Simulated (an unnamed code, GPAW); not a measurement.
## Energy-loss spectra of PtSeS (model structure) at finite momentum

What would EELS show for PtSeS (model structure) at finite q? The structure is a model built here, which may or may not match a known phase. The cell is first relaxed with the unnamed code.

Main program and level: GPAW 26.7.0; DFT, LDA, plane-wave PAW (GPAW data sets), scalar-relativistic, RPA, finite momentum transfer.

Report form: the programs' logs are mostly left out.

### Step 1. Starting point

The cell holds 3 atoms: 1 Pt, 1 Se and 1 S. Its edges and angles: a = 3.590 Å, b = 3.590 Å, c = 28.680 Å, α = 90.0°, β = 90.0°, γ = 120.0°. The Se of the upper face replaced by S in a single layer of PtSe2. Vacuum lies along c. The height across the vacuum is the one that the program set for its solve, not the one typed.

Coordinates:

```cif
data_structure
_symmetry_space_group_name_H-M 'P 1'
_symmetry_Int_Tables_number 1
_cell_length_a 3.5903
_cell_length_b 3.5903
_cell_length_c 28.6803
_cell_angle_alpha 90.000
_cell_angle_beta 90.000
_cell_angle_gamma 120.000
_cell_volume 320.16
loop_
_atom_site_label
_atom_site_type_symbol
_atom_site_fract_x
_atom_site_fract_y
_atom_site_fract_z
_atom_site_occupancy
Pt1 Pt 0.33333 0.66667 0.32306 1
Se2 Se 0.66667 0.33333 0.28052 1
S3 S 0.00000 0.00000 0.36560 1
```

### Step 2. Relaxation

Spectra hang on bond lengths, so the cell is first brought to its minimum.

This step: DFT, LDA, plane-wave PAW, default files, scalar-relativistic, relaxation (unnamed code).

Input file input.yaml:

```yaml
crystal:
  lattice:
    - [3.5902925469, 2.9e-09, 0.0]
    - [-1.795146276, 3.1092845512, 0.0]
    - [0.0, 0.0, 18.531]
  atoms:
    - { symbol: Pt, position: [0.3333333333, 0.6666666667, 0.5] }
    - { symbol: Se, position: [0.6666666667, 0.3333333333, 0.43416097] }
    - { symbol: S, position: [0.0, 0.0, 0.56583903] }
  periodic: [true, true, false]
kpoints:
  mp_grid: { grid: [7, 7, 1] }
scf:
  occupations: { method: fermi_dirac, width: 0.05 }
hamiltonian:
  xc: lda
output:
  forces: true
  stress: true
  write_density: true
  write_potential: true
  elf: true
  volumetric_format: npy
relax:
  f_tol: 0.02
  max_steps: 50
  cell: {}
```

Command:

```console
$ dft run input.yaml --threads 1 --pin off --max-ram 4096MiB --backend cpu --events-out ev --progress --plain --runs-dir out
```

Elapsed: 26 s, on 1 thread of Intel Xeon Platinum 8488C (Sapphire Rapids), shared host; peak memory 0.5 GiB.

With the open boundary the program solves in a cell lengthened to 28.7 Å along the normal; volumes below are of that cell.

Relaxation path:

```csv
step,energy less that of the first step (eV),largest force component (eV/Å),volume (Å³)
1,0.0000,1.3523,320.16
2,-0.0550,0.3636,320.46
3,-0.0612,0.1327,320.46
4,-0.0619,0.0070,320.09
5*,-0.0619,0.0072,320.09
```

Relaxation steps marked * repeat the geometry before them on a plane-wave basis chosen anew for their cell, so energy and pressure can jump there.

Forces are held to the 6 operations that the run works with; a distortion that breaks them can't arise in this run.

```csv
cell as run,before,after,change
a (Å),3.590,3.590,-0.0 %
b (Å),3.590,3.590,-0.0 %
```

The atoms that moved most (Å, along periodic axes as changes of fractional coordinates times the final cell, across vacuum about the mean position):

```csv
atom,dx,dy,dz,length
Se2,0.000,0.000,-0.058,0.058
Pt1,0.000,0.000,0.045,0.045
S3,0.000,0.000,0.012,0.012
```

The relaxed structure:

```xyz
3
Lattice="3.5899 0.0000 0.0000 -1.7949 3.1089 0.0000 0.0000 0.0000 28.6803" Properties=species:S:1:pos:R:3
Pt    0.0000    2.0726    9.3108
Se    1.7949    1.0363    7.9879
S     0.0000    0.0000   10.4978
```

The relaxation ends with a largest force component of 0.0072 eV/Å.

### Step 3. Ground state

The self-consistent density comes first; it also tells whether there is a gap, which decides the occupations and the need for a Drude term.

This step: DFT, LDA, plane-wave PAW (GPAW data sets), scalar-relativistic, ground state (GPAW 26.7.0).

The cell differs from the one that the last finished run ended in (c 28.680 → 18.531 Å).

Input file gs.py:

```python
from ase import Atoms
from ase.dft.bandgap import bandgap
from gpaw import GPAW, PW, FermiDirac

atoms = Atoms(['Pt', 'Se', 'S'],
              cell=[[3.589883910727, 0.000000002922, 0.000000000000],
                    [-1.794941957894, 3.108930661866, 0.000000000000],
                    [0.000000000000, 0.000000000000, 18.531000000000]],
              scaled_positions=[[0.333333333333, 0.666666666667, 0.503669689200],
                                [0.666666666667, 0.333333333333, 0.432279229500],
                                [0.000000000000, 1.000000000000, 0.567720770500]],
              pbc=[True, True, False])
atoms.calc = GPAW(mode=PW(450), xc='LDA', kpts={'size': (7, 7, 1), 'gamma': True},
                  occupations=FermiDirac(0.05), maxiter=150, txt='gs.txt')
print('energy (eV)', atoms.get_potential_energy())
print('Fermi level (eV)', atoms.calc.get_fermi_level())
print('valence electrons', atoms.calc.get_number_of_electrons())
print('gap (eV)', bandgap(atoms.calc, output=None)[0])
print('direct gap (eV)', bandgap(atoms.calc, direct=True, output=None)[0])
atoms.calc.write('gs.gpw')
```

Command:

```console
$ OMP_NUM_THREADS=1 python gs.py
```

Numbers from this step:

- energy: -17.71 eV
- Fermi energy: -1.748 eV
- gap on the k-mesh: 1.618 eV
- direct gap on the mesh: 1.807 eV
- electrons: 28

There is a gap, 1.62 eV on this mesh (points off the mesh can give less).

### Step 4. Bands for the response

The response needs many more empty bands than the density does.

This step: DFT, LDA, plane-wave PAW (GPAW data sets), scalar-relativistic, bands at fixed density (GPAW 26.7.0).

Input file nscf.py:

```python
from ase.dft.bandgap import bandgap
from gpaw import GPAW, FermiDirac

calc = GPAW('gs.gpw').fixed_density(kpts={'size': (18, 18, 1), 'gamma': True}, nbands=56, convergence={'bands': 50},
                                    occupations=FermiDirac(0.001), txt='nscf.txt')
print('gap (eV)', bandgap(calc, output=None)[0])
print('direct gap (eV)', bandgap(calc, direct=True, output=None)[0])
print('top band over the Fermi level (eV)', min(calc.get_eigenvalues(kpt=k)[49] for k in range(len(calc.get_ibz_k_points()))) - calc.get_fermi_level())
calc.write('full.gpw', mode='all')
```

Command:

```console
$ OMP_NUM_THREADS=1 python nscf.py
```

This step gave:

| Quantity | Value |
| --- | --- |
| gap on the k-mesh | 1.502 eV |
| direct gap on the mesh | 1.606 eV |

### Step 5. Loss at finite momentum

At finite momentum transfer the loss function −Im 1/ε shows plasmons and single-particle transitions.

This step: DFT, LDA, plane-wave PAW (GPAW data sets), scalar-relativistic, RPA, finite momentum transfer (GPAW 26.7.0).

Input file eels.py:

```python
import numpy as np
from gpaw.response.df import DielectricFunction

df = DielectricFunction('full.gpw', frequencies={'type': 'nonlinear', 'domega0': 0.03, 'omega2': 8},
                        ecut=50,
                        eta=0.05,
                        nbands=50,
                        truncation='2D',
                        txt='df.txt')
for i, q_c in enumerate([[0.0555555556, 0.0000000000, 0.0000000000], [0.1111111111, 0.0000000000, 0.0000000000], [0.2222222222, 0.0000000000, 0.0000000000], [0.3333333333, 0.0000000000, 0.0000000000], [0.5000000000, 0.0000000000, 0.0000000000]]):
    df.get_eels_spectrum(xc='RPA', q_c=np.array(q_c), filename=f'eels_{i}.csv')
```

Command:

```console
$ OMP_NUM_THREADS=1 python eels.py
```

Read-outs, printed or worked out from the files:

```
centre of weight of the strongest loss peak in the window : 8.591 eV
```

The loss function −Im 1/ε(q,E) has structure finer than the step of the table below, so its rows give means over 1 eV, whole bins alone (the curve runs from 0 to 18.0 eV). Peaks (eV: height): q = 0.11 Å⁻¹ 4.7: 0.846, 8.6: 1.77, 13.3: 1.17; q = 0.22 Å⁻¹ 4.8: 0.351, 8.8: 0.796, 14.4: 0.822, 17.8: 0.824; q = 0.45 Å⁻¹ 8.9: 0.304; q = 0.67 Å⁻¹ 8.6: 0.182; q = 1.01 Å⁻¹ 4.1: 0.0580, 8.3: 0.138.

The momentum lies along (0.87, 0.50, 0.00); shown as far as the bands summed reach, 18 eV; for a sheet the height is as the program scales it. The loss function −Im 1/ε(q,E) by energy loss; means over each step:

```csv
energy loss (eV),q = 0.11 Å⁻¹,q = 0.22 Å⁻¹,q = 0.45 Å⁻¹,q = 0.67 Å⁻¹,q = 1.01 Å⁻¹
1,0.00584,0.00258,0.00101,6.6e-4,4.8e-4
2,0.124,0.0485,0.0193,0.0126,0.0123
3,0.300,0.107,0.0501,0.0390,0.0253
4,0.524,0.211,0.0974,0.0665,0.0427
5,0.626,0.292,0.136,0.0817,0.0350
6,0.433,0.255,0.140,0.0766,0.0493
7,0.562,0.263,0.169,0.120,0.0735
8,1.05,0.385,0.203,0.160,0.107
9,1.29,0.685,0.267,0.162,0.115
10,0.745,0.464,0.217,0.140,0.0984
11,0.723,0.504,0.263,0.171,0.106
12,0.797,0.511,0.295,0.195,0.121
13,1.02,0.618,0.333,0.216,0.143
14,1.07,0.759,0.368,0.245,0.148
15,0.834,0.742,0.409,0.251,0.166
16,0.762,0.723,0.415,0.271,0.165
17,0.708,0.778,0.492,0.323,0.198
```

### Step 6. Results

| Item | Value |
| --- | --- |
| centre of weight of the strongest loss peak in the window (loss at finite momentum, q = 0.11 per Å) | 8.59 eV |

At q = 0.11 Å⁻¹ the loss function has distinct maxima near 4.8 eV, 8.6 eV, 10.6 eV and 13.4 eV. Heights and fine structure depend on the k-mesh and the broadening typed. Spin-orbit coupling is left out although heavy atoms are present. The window ends at 18 eV, and stronger loss can lie above it. Excitons are missing, and the LDA gap sets the onset of loss too low as a rule.

[Machine, clock and banner lines and Python warnings are left out of the logs.]

[Logs are printed without paths, hosts, clocks, repeated set-up lines and the standing remarks that a program may print on its own settings, such as how far it seeks lower states.]

[Hosts, paths, dates, database ids (printed as entryN), source tags and the programs' standing remarks are cut or masked in the printed files.]
